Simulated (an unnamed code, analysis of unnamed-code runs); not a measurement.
# P_B (+2) in a 64-atom cell of BP (F-43m)

Aim: the structure, spin and electronic states of P_B in BP (F-43m) with charge +2. The model is a cell of 64 host atoms with 1 B taken out and 1 P put in.

Program: the unnamed code. Level of theory: plane-wave PAW DFT, LDA; relaxation and single points of a defect supercell at fixed charge in a uniform background. Results are calculated unless marked as measured.

## (1) The starting structure

The cell holds 64 atoms: 31 B and 33 P. Cell: a = 8.981 Å, b = 8.981 Å, c = 8.981 Å, α = 90.0°, β = 90.0°, γ = 90.0°. It derives from BP (space group F-43m). Nearest the centre at fractional (0.500, 0.500, 0.500): P57 at 0.00 Å, P8 at 1.94 Å, P53 at 1.94 Å, P31 at 1.94 Å, P46 at 1.94 Å, B27 at 3.18 Å, B19 at 3.18 Å, B12 at 3.18 Å. The cell carries charge +2.

The host's dielectric constants go in as inputs: 9.30 for the electrons alone, 9.45 with the ions, computed on the host (DFPT, PBEsol, on the LDA cell), and a cell off the functional's own equilibrium shifts the ionic part.

The cell's shortest repeat is 9.0 Å.

The total moment is held at 2 μB.

## (2) Relaxing the atoms, LDA

Each atom starts 0.05 Å or so off its site in a random direction: a symmetric start keeps its symmetry, and would miss off-centre moves and Jahn–Teller distortions. Forces are taken at the zone centre alone. The cell holds 2 electrons fewer than the neutral one, with a uniform background that keeps it neutral on the whole. The moment is locked at 2 μB to get this spin state; other moments, where tried, are runs of their own.

qp2_M2.relax_smeared/input.yaml reads:

```yaml
crystal:
  lattice:
    - [8.98063008, 0.0, 0.0]
    - [0.0, 0.0, -8.98063008]
    - [0.0, 8.98063008, 0.0]
  atoms:
    - { symbol: B, position: [0.0, 0.0, 0.0] }
    - { symbol: B, position: [0.0, 0.25, 0.25] }
    - { symbol: B, position: [0.25, 0.0, 0.25] }
    - { symbol: B, position: [0.25, 0.25, 0.0] }
    - { symbol: P, position: [0.125, 0.125, 0.375] }
    - { symbol: P, position: [0.125, 0.375, 0.125] }
    - { symbol: P, position: [0.375, 0.125, 0.125] }
    - { symbol: P, position: [0.375, 0.375, 0.375] }
    - { symbol: B, position: [0.0, 0.0, 0.5] }
    - { symbol: B, position: [0.0, 0.25, 0.75] }
    - { symbol: B, position: [0.25, 0.0, 0.75] }
    - { symbol: B, position: [0.25, 0.25, 0.5] }
    - { symbol: P, position: [0.125, 0.125, 0.875] }
    - { symbol: P, position: [0.125, 0.375, 0.625] }
    - { symbol: P, position: [0.375, 0.125, 0.625] }
    - { symbol: P, position: [0.375, 0.375, 0.875] }
    - { symbol: B, position: [0.0, 0.5, 0.0] }
    - { symbol: B, position: [0.0, 0.75, 0.25] }
    - { symbol: B, position: [0.25, 0.5, 0.25] }
    - { symbol: B, position: [0.25, 0.75, 0.0] }
    - { symbol: P, position: [0.125, 0.625, 0.375] }
    - { symbol: P, position: [0.125, 0.875, 0.125] }
    - { symbol: P, position: [0.375, 0.625, 0.125] }
    - { symbol: P, position: [0.375, 0.875, 0.375] }
    - { symbol: B, position: [0.0, 0.5, 0.5] }
    - { symbol: B, position: [0.0, 0.75, 0.75] }
    - { symbol: B, position: [0.25, 0.5, 0.75] }
    - { symbol: B, position: [0.25, 0.75, 0.5] }
    - { symbol: P, position: [0.125, 0.625, 0.875] }
    - { symbol: P, position: [0.125, 0.875, 0.625] }
    - { symbol: P, position: [0.375, 0.625, 0.625] }
    - { symbol: P, position: [0.375, 0.875, 0.875] }
    - { symbol: B, position: [0.5, 0.0, 0.0] }
    - { symbol: B, position: [0.5, 0.25, 0.25] }
    - { symbol: B, position: [0.75, 0.0, 0.25] }
    - { symbol: B, position: [0.75, 0.25, 0.0] }
    - { symbol: P, position: [0.625, 0.125, 0.375] }
    - { symbol: P, position: [0.625, 0.375, 0.125] }
    - { symbol: P, position: [0.875, 0.125, 0.125] }
    - { symbol: P, position: [0.875, 0.375, 0.375] }
    - { symbol: B, position: [0.5, 0.0, 0.5] }
    - { symbol: B, position: [0.5, 0.25, 0.75] }
    - { symbol: B, position: [0.75, 0.0, 0.75] }
    - { symbol: B, position: [0.75, 0.25, 0.5] }
    - { symbol: P, position: [0.625, 0.125, 0.875] }
    - { symbol: P, position: [0.625, 0.375, 0.625] }
    - { symbol: P, position: [0.875, 0.125, 0.625] }
    - { symbol: P, position: [0.875, 0.375, 0.875] }
    - { symbol: B, position: [0.5, 0.5, 0.0] }
    - { symbol: B, position: [0.5, 0.75, 0.25] }
    - { symbol: B, position: [0.75, 0.5, 0.25] }
    - { symbol: B, position: [0.75, 0.75, 0.0] }
    - { symbol: P, position: [0.625, 0.625, 0.375] }
    - { symbol: P, position: [0.625, 0.875, 0.125] }
    - { symbol: P, position: [0.875, 0.625, 0.125] }
    - { symbol: P, position: [0.875, 0.875, 0.375] }
    - { symbol: P, position: [0.5, 0.5, 0.5] }
    - { symbol: B, position: [0.5, 0.75, 0.75] }
    - { symbol: B, position: [0.75, 0.5, 0.75] }
    - { symbol: B, position: [0.75, 0.75, 0.5] }
    - { symbol: P, position: [0.625, 0.625, 0.875] }
    - { symbol: P, position: [0.625, 0.875, 0.625] }
    - { symbol: P, position: [0.875, 0.625, 0.625] }
    - { symbol: P, position: [0.875, 0.875, 0.875] }
  host:
    repeats: [2, 2, 2]
    atoms:
      - { symbol: B, position: [0.0, 0.0, 0.0] }
      - { symbol: B, position: [0.0, 0.5, 0.5] }
      # ... 6 more atoms of the perfect host
total_charge: 2
basis:
  ecutwfc: 420
  xc_grid: 2
hamiltonian:
  xc: lda
kpoints:
  mp_grid: { grid: [1, 1, 1] }
magnetization:
  spin_polarized: true
  initial_magnetization: 2
  spin_locking: { lock_magnetization: hard }
scf:
  occupations: { method: fermi_dirac, width: 0.01 }
  max_iter: 80
output:
  forces: true
  charged_corrections:
    epsilon: 9.3
    static_epsilon: 9.45
    defect_position: [0.5, 0.5, 0.5]
relax:
  f_tol: 0.01
  max_steps: 80
  random_displacement: { amplitude: 0.05, seed: 1364 }
checkpoint:
  write: "../qp2_M2.relax_smeared.run"
  compress: false
  write_wavefunctions: true
  write_every: 100000
```

Started as:

```sh
> dft run input.yaml --threads 4 --pin off --max-ram 7536MiB --backend cpu --events-out ev --progress --plain --runs-dir out
```

Numbers of over 12 decimals in the logs are rounded to 6 here.

What it wrote:

```text
[... repeated set-up lines and file paths are left out, and long positions are rounded to six places ...]
Engine: dft, aarch64-unknown-linux-gnu
Pseudopotentials: kind: paw
Pseudopotential: B, paw, valence charge 3, recommended cutoff 420 eV (normal), B.paw
Pseudopotential: P, paw, valence charge 5, recommended cutoff 420 eV (normal), P.paw
Functional definition: SPW92
  exchange = slater_x
  correlation = pw_c
Crystal: 64 atoms, lattice volume = 724.303 Å³
Basis set: ecut = 420 eV, 14147 PW (Γ), exchange–correlation on 128×128×128 points (8 copies of the dense FFT grid, shifted against one another)
Bands: 193, of which v1, the nominal top of the filled ones, is band 128 counted from 1 (127 counted from 0)
Symmetry: 1 space group operations
k-points: 1
Non-local potential: B, projectors of the file, l = 0: 2, l = 1: 2, l = 2: 1
Non-local potential: P, projectors of the file, l = 0: 2, l = 1: 2, l = 2: 2
PAW form: soft (Blöchl's): semilocal exchange-correlation on the pseudo side does not see the compensation charge
PAW frozen core: B, regenerated for the run's functional, and the local potential with it (the file was generated under x = pbe(κ = 0.804, μ = 0.219515), c = pbe(β = 0.066725))
PAW frozen core: P, regenerated for the run's functional, and the local potential with it (the file was generated under x = pbe(κ = 0.804, μ = 0.219515), c = pbe(β = 0.066725))
PAW one-centre angular grid: B, 110 points (default); XC on 64 Gauss nodes
PAW one-centre angular grid: P, 110 points (default); XC on 64 Gauss nodes
Initial density: superposition of atomic densities (chi_scale 0.1, normalization cell)
Starting moments: Σ|m| = 2 μB on 64 of 64 sites
Initial wavefunctions: pseudopotential atomic-orbital guess
Functional: x = slater, c = lda
SCF iter   1: F=—  HF=-28663.881969 eV  |F-HF|=—  |Δ(HF+E_count)|=         —  Δρ=4.93e-2 (↑4.93e-2 ↓4.88e-2)  dr2=7.92e1  dr2_m=1.15e-2  M=2.000 μB ∫|m|=2.000 μB  β_m=0.30  ethr=3.10e-3  ⟨swp⟩=7.5  Hψ=1910  notcnv=0  defer=60
preconditioner: auto → Resta (q_TF=auto, 2.294 Å⁻¹)  ε∞=4.9  [insulator: Δε(μ)=0.034 eV  Ē_g=11.133 eV  σ=0.010 eV  W_gap=0.69  n_scr=146 (ndim 8)  ℏωp=22.1 eV  f_vac=0.000  D(μ)=42.76/eV (n_scr^D=436)  ε∞_Penn≈4.9]
spin=Collinear: Resta preconditioning applied to the charge; magnetization (m = ρ↑ − ρ↓) channel mixes plain (no charge-response kernel on spin).
SCF iter   2: F=—  HF=-28647.456307 eV  |F-HF|=—  |Δ(HF+E_count)|=    1.64e1  Δρ=3.25e-2 (↑3.25e-2 ↓3.22e-2)  dr2=3.24e1  dr2_m=6.17e-3  M=2.000 μB ∫|m|=2.000 μB  β_m=0.56  ethr=3.10e-3  ⟨swp⟩=2.0  Hψ=697  notcnv=0  defer=112
SCF iter   3: F=—  HF=-28635.790707 eV  |F-HF|=—  |Δ(HF+E_count)|=    1.17e1  Δρ=6.94e-3 (↑6.94e-3 ↓6.57e-3)  dr2=1.62e0  dr2_m=7.61e-3  M=2.000 μB ∫|m|=2.001 μB  β_m=0.76  ethr=3.10e-3  ⟨swp⟩=3.5  Hψ=567  notcnv=0  defer=112
SCF iter   4: F=—  HF=-28635.314560 eV  |F-HF|=—  |Δ(HF+E_count)|=   4.76e-1  Δρ=1.51e-3 (↑1.51e-3 ↓1.30e-3)  dr2=9.20e-2  dr2_m=1.95e-3  M=2.000 μB ∫|m|=2.003 μB  β_m=0.83  ethr=6.33e-4  ⟨swp⟩=3.5  Hψ=725  notcnv=0  defer=112
SCF iter   5: F=—  HF=-28635.304432 eV  |F-HF|=—  |Δ(HF+E_count)|=   1.01e-2  Δρ=6.95e-4 (↑6.95e-4 ↓4.14e-4)  dr2=7.96e-3  dr2_m=7.26e-4  M=2.000 μB ∫|m|=2.003 μB  β_m=0.91  ethr=3.59e-5  ⟨swp⟩=3.5  Hψ=522  notcnv=0  defer=112
SCF iter   6: F=—  HF=-28635.304745 eV  |F-HF|=—  |Δ(HF+E_count)|=   3.13e-4  Δρ=3.03e-4 (↑3.03e-4 ↓1.53e-4)  dr2=3.63e-3  dr2_m=1.31e-4  M=2.000 μB ∫|m|=2.003 μB  β_m=0.90  ethr=3.11e-6  ⟨swp⟩=3.0  Hψ=589  notcnv=0  defer=112
SCF iter   7: F=—  HF=-28635.304376 eV  |F-HF|=—  |Δ(HF+E_count)|=   3.70e-4  Δρ=8.02e-5 (↑8.02e-5 ↓3.83e-5)  dr2=2.05e-4  dr2_m=8.51e-6  M=2.000 μB ∫|m|=2.003 μB  β_m=0.86  ethr=1.42e-6  ⟨swp⟩=2.0  Hψ=490  notcnv=0  defer=112
SCF iter   8: F=—  HF=-28635.305012 eV  |F-HF|=—  |Δ(HF+E_count)|=   6.36e-4  Δρ=3.09e-5 (↑3.09e-5 ↓1.77e-5)  dr2=4.27e-5  dr2_m=1.12e-6  M=2.000 μB ∫|m|=2.003 μB  β_m=0.82  ethr=8.01e-8  ⟨swp⟩=2.0  Hψ=566  notcnv=0  defer=112
SCF iter   9: F=—  HF=-28635.305008 eV  |F-HF|=—  |Δ(HF+E_count)|=   3.87e-6  Δρ=8.18e-6 (↑8.18e-6 ↓6.22e-6)  dr2=1.78e-6  dr2_m=1.17e-7  M=2.000 μB ∫|m|=2.003 μB  β_m=0.82  ethr=9.77e-10  ⟨swp⟩=3.0  Hψ=1278  notcnv=0
SCF iter  10: F=—  HF=-28635.305008 eV  |F-HF|=—  |Δ(HF+E_count)|=   9.50e-8  Δρ=3.31e-6 (↑3.31e-6 ↓2.00e-6)  dr2=1.36e-7  dr2_m=2.23e-8  M=2.000 μB ∫|m|=2.003 μB  β_m=0.88  ethr=6.95e-10  ⟨swp⟩=4.0  Hψ=911  notcnv=0
SCF iter  11: F=-28635.305008 eV  HF=-28635.305008 eV  |F-HF|=7.60e-9  |Δ(HF+E_count)|=   1.24e-8  Δρ=7.97e-7 (↑7.97e-7 ↓5.19e-7)  dr2=1.44e-8  dr2_m=1.10e-9  M=2.000 μB ∫|m|=2.003 μB  ethr=5.31e-11  ⟨swp⟩=2.5  Hψ=759  notcnv=0
SCF 1 converged in 11 iterations: F = -28635.305008 eV  dr2 = 1.44e-8
  greatest PAW one-centre occupation: 0.787 electrons in one spin orbital (limit 2), on the P atom at site 52 (counted from 0), in its partial waves of l = 0
relax step   1: F+E_penalty+E_count = -28635.30500778 eV  Δ(F+E_penalty+E_count) = +0.000e0 eV  max|allowed force component| = 3.721e0 eV/Å  Δτ_max = 0.0000 Å  (11 SCF iters, dr2 threshold 2.50e-6 eV, accepted)
[... the SCF cycles and remarks between the steps are left out from here to the last step ...]
relax step   2: F+E_penalty+E_count = -28638.24028876 eV  Δ(F+E_penalty+E_count) = -2.935e0 eV  max|allowed force component| = 1.208e0 eV/Å  Δτ_max = 0.1842 Å  (6 SCF iters, dr2 threshold 1.00e-4 eV, accepted)
relax step   3: F+E_penalty+E_count = -28638.68732061 eV  Δ(F+E_penalty+E_count) = -4.470e-1 eV  max|allowed force component| = 4.087e-1 eV/Å  Δτ_max = 0.0837 Å  (5 SCF iters, dr2 threshold 9.13e-5 eV, accepted)
relax step   4: F+E_penalty+E_count = -28638.77099629 eV  Δ(F+E_penalty+E_count) = -8.368e-2 eV  max|allowed force component| = 1.812e-1 eV/Å  Δτ_max = 0.0448 Å  (6 SCF iters, dr2 threshold 1.76e-5 eV, accepted)
relax step   5: F+E_penalty+E_count = -28638.79565468 eV  Δ(F+E_penalty+E_count) = -2.466e-2 eV  max|allowed force component| = 9.201e-2 eV/Å  Δτ_max = 0.0178 Å  (5 SCF iters, dr2 threshold 3.76e-6 eV, accepted)
relax step   6: F+E_penalty+E_count = -28638.80136835 eV  Δ(F+E_penalty+E_count) = -5.714e-3 eV  max|allowed force component| = 2.622e-2 eV/Å  Δτ_max = 0.0084 Å  (4 SCF iters, dr2 threshold 1.66e-6 eV, accepted)
SCF iter   1: F=—  HF=-28638.801238 eV  |F-HF|=—  |Δ(HF+E_count)|=         —  Δρ=1.33e-4 (↑7.00e-5 ↓1.33e-4)  dr2=2.02e-4  dr2_m=1.29e-5  M=2.000 μB ∫|m|=2.027 μB  β_m=0.30  ethr=3.90e-7  ⟨swp⟩=4.5  Hψ=897  notcnv=0  defer=118
SCF iter   2: F=—  HF=-28638.801206 eV  |F-HF|=—  |Δ(HF+E_count)|=   3.21e-5  Δρ=9.41e-5 (↑4.90e-5 ↓9.41e-5)  dr2=9.83e-5  dr2_m=6.58e-6  M=2.000 μB ∫|m|=2.027 μB  β_m=0.65  ethr=7.89e-8  ⟨swp⟩=1.0  Hψ=444  notcnv=0  defer=118
SCF iter   3: F=—  HF=-28638.801834 eV  |F-HF|=—  |Δ(HF+E_count)|=   6.28e-4  Δρ=3.55e-6 (↑2.85e-6 ↓3.55e-6)  dr2=1.44e-7  dr2_m=1.29e-8  M=2.000 μB ∫|m|=2.027 μB  β_m=0.72  ethr=3.84e-8  ⟨swp⟩=2.5  Hψ=479  notcnv=0  defer=118
iter 4 did not close the SCF: its close was put off for a magnetic moment that had not settled (scf_convergence_deferred on its scf_iter line)
SCF iter   4: F=-28638.801834 eV  HF=-28638.801834 eV  |F-HF|=7.57e-10  |Δ(HF+E_count)|=   3.46e-8  Δρ=1.00e-6 (↑9.08e-7 ↓1.00e-6)  dr2=1.37e-8  dr2_m=9.39e-10  M=2.000 μB ∫|m|=2.027 μB  β_m=0.85  ethr=3.91e-11  ⟨swp⟩=6.0  Hψ=1070  notcnv=0
SCF iter   5: F=-28638.801834 eV  HF=-28638.801834 eV  |F-HF|=4.87e-10  |Δ(HF+E_count)|=   2.35e-9  Δρ=1.54e-7 (↑1.54e-7 ↓1.45e-7)  dr2=8.92e-10  dr2_m=6.39e-12  M=2.000 μB ∫|m|=2.027 μB  ethr=5.33e-12  ⟨swp⟩=1.0  Hψ=924  notcnv=0
SCF 7 converged in 5 iterations: F = -28638.801834 eV  dr2 = 8.92e-10
relax step   7: F+E_penalty+E_count = -28638.80183365 eV  Δ(F+E_penalty+E_count) = -4.653e-4 eV  max|allowed force component| = 6.684e-3 eV/Å  Δτ_max = 0.0011 Å  (5 SCF iters, accepted)
NSCF: frozen V_eff on 1 k-points
the band table was solved once a step of the walk had ended and its energy, with any forces and stress, was formed, with the checks that follow a solve (2084 applications of the Hamiltonian). They found nothing against the state; [...]
SCF converged after 5 iterations
Magnetization: 2.0000 μB (129.0000 up, 127.0000 down)
Absolute magnetization: 2.0274 μB (∫|ρ↑−ρ↓|, with the PAW one-centre terms)
Spin contamination: 0.0005 ħ² per cell (⟨S²⟩ above its minimum at these occupations)
Per-site moments (μB) at R_I (Å): [(0.018171, 0.800487), (0.013475, 0.798176), (0.013477, 0.798152), [... 61 left out ...]
Free energy (F): -28638.801834 eV
Harris-Foulkes:  -28638.801834 eV  (|F-HF|=4.87e-10)
Internal energy: -28638.801795 eV  (E = F + TS)
E sigma→0 (E₀):  -28638.801814 eV
Entropy (-TS):   -0.000039 eV (-0.001 meV/atom)
Fermi energy:    10.000247 (↑ 10.522620, ↓ 9.688633) eV
--- Per-component energies (eV) ---
  E_band       = 777.096942
  E_kinetic    = 3981.179981
  E_local      = -2183.605671  (includes V_loc(G=0)·N_el)
  E_nonlocal   = 1523.184638
  E_hartree    = 537.587980
  E_xc         = -3053.917290
  E_vxc        = -3245.004740  (∫ρ·V_xc dr)
  E_paw        = -20075.750410  (= ΣΔE_a)
  E_vpaw       = -373.833244  (= ΣTr[D̂ρ^β])
  E_aug_tail   = -0.000009  (compensation charges beyond the density's cutoff)
  E_ewald      = -9372.774477
  E_core_change = 5.293462  (= ΣΔE_core)
  E_smearing   = -0.000039  (= −TS)
  E_closure    = -0.000000  (closes the sum)
  E_deformation_potential = 33.827868  (in the stress; not in F)
  Σ components = -28638.801834   (vs F -28638.801834, Δ=0.00e0)
--- Forces (eV/Å), atoms counted from 1 ---
  atom   1  B      0.00095407    -0.00231523    -0.00151659
  atom   2  B      0.00064093    -0.00089883    -0.00196752
  [... 5 atoms left out ...]
  atom   8  P     -0.00147421     0.00057756     0.00520162
  [... 3 atoms left out ...]
  atom  12  B     -0.00023563    -0.00097377    -0.00060917
  [... 6 atoms left out ...]
  atom  19  B      0.00215251     0.00111073    -0.00500839
  [... 7 atoms left out ...]
  atom  27  B     -0.00102007     0.00018602    -0.00162590
  [... 3 atoms left out ...]
  atom  31  P     -0.00143262     0.00173053     0.00076133
  [... 10 atoms left out ...]
  atom  42  B      0.00013771     0.00032782    -0.00070761
  [... 1 atom left out ...]
  atom  44  B      0.00031789     0.00026822    -0.00148734
  [... 1 atom left out ...]
  atom  46  P      0.00138282     0.00050215     0.00456347
  [... 6 atoms left out ...]
  atom  53  P      0.00003002     0.00229620     0.00247985
  [... 3 atoms left out ...]
  atom  57  P      0.00179010    -0.00314512    -0.00668389
  [... 7 atoms left out ...]
  max |Σ_I F_I| component: 2.85e-5 eV/Å
--- Charged-cell corrections in eV (Makov–Payne, q = +2.000 e, ε = 9.450) ---
  F (periodic)     = -28638.801834  (uncorrected; the corrections below are reported, never added to it)
  E_corr1          = +0.962827  (monopole, q²α_M/2εL)
  F Makov-Payne    = -28637.839007  (F + E_corr1; no measured alignment; for a localised charge, not one spread in a band: unchecked)
  no potential alignment in this run, which stands beside a crystal: run the host's input off dft write-host-input, and read the two finished runs by dft place-levels (neither reads a slab, a wire or a sheet, whose cell leaves a vacuum)
--- Band table (eV) ---
  k-point 0 ↑: bands = ["-6.3227", "-5.1828", "-4.6742", "-4.6740", [... 185 left out ...] "16.1396", "16.1748", "16.1870", "16.2290"]
  k-point 0 ↓: bands = ["-6.2738", "-5.1367", "-4.6261", "-4.6259", [... 185 left out ...] "16.1707", "16.2066", "16.2171", "16.2599"]
--- Relaxed structure (7 steps of the walk, 7 accepted, 0 SCFs on fresh bases) ---
  F+E_penalty+E_count = -28638.80183365 eV   max|allowed force component| = 6.684e-3 eV/Å
  atoms:
    - { symbol: B, position: [-0.000475, -0.000309, -0.000178] }
    - { symbol: B, position: [-0.000586, 0.249636, 0.249690] }
    [... 5 atoms left out ...]
    - { symbol: P, position: [0.360750, 0.360933, 0.359476] }
    [... 3 atoms left out ...]
    - { symbol: B, position: [0.247022, 0.247197, 0.501204] }
    [... 6 atoms left out ...]
    - { symbol: B, position: [0.246933, 0.501027, 0.246934] }
    [... 7 atoms left out ...]
    - { symbol: B, position: [0.247027, 0.498286, 0.752317] }
    [... 3 atoms left out ...]
    - { symbol: P, position: [0.360735, 0.640026, 0.638585] }
    [... 10 atoms left out ...]
    - { symbol: B, position: [0.498130, 0.247184, 0.752308] }
    [... 1 atom left out ...]
    - { symbol: B, position: [0.752375, 0.247115, 0.498453] }
    [... 1 atom left out ...]
    - { symbol: P, position: [0.639839, 0.360931, 0.638590] }
    [... 6 atoms left out ...]
    - { symbol: P, position: [0.640396, 0.640567, 0.358916] }
    [... 3 atoms left out ...]
    - { symbol: P, position: [0.500265, 0.500436, 0.499064] }
    [... 7 atoms left out ...]
```

The job ended after 41 s (4 threads of Arm Neoverse V1, shared host; peak memory 1 GiB).

Step by step:

```tsv
step	energy less that of the first step (eV)	largest force component (eV/Å)
1	0.0000	3.7212
2	-2.9353	1.2085
3	-3.3823	0.4087
4	-3.4660	0.1812
5	-3.4906	0.0920
6	-3.4964	0.0262
7	-3.4968	0.0067
```

The atoms that moved most (Å, from the sites as typed, ahead of the random displacement, the mean shift of all atoms taken out):

```tsv
atom	dx	dy	dz	length
P53	0.138	-0.138	-0.138	0.238
P31	-0.129	0.129	-0.133	0.225
P8	-0.129	-0.133	0.129	0.225
P46	0.133	0.129	0.129	0.225
B27	-0.027	0.027	0.018	0.043
B42	-0.017	0.027	0.027	0.043
B12	-0.027	0.017	0.027	0.043
B28	-0.028	-0.007	-0.021	0.036
```

The largest force component ends at 0.0067 eV/Å, within the tolerance of 0.01 eV/Å. The energy fell by 3.50 eV, counted from the randomly displaced start.

Neighbours of P57 at the end:

```tsv
atom	distance (Å)
P46	2.170
P8	2.170
P31	2.171
P53	2.180
B60	3.203
B51	3.203
B50	3.204
B44	3.210
B58	3.210
B34	3.210
B19	3.210
B59	3.210
B28	3.210
B12	3.216
B27	3.216
B42	3.216
```

[end of part 1 of 2]

[Logs are printed without paths, hosts, clocks, repeated set-up lines and the standing remarks that a program may print on its own settings, such as how far it seeks lower states.]

[Hosts, paths, dates, database ids (printed as entryN), source tags and the programs' standing remarks are cut or masked in the printed files.]

[A defect's name tells the site on which it was built; relaxed atoms can leave that site.]

[For some hosts the program warned that the k-mesh of the response run may be too coarse for force constants and the static dielectric constant; such warnings are not shown here.]
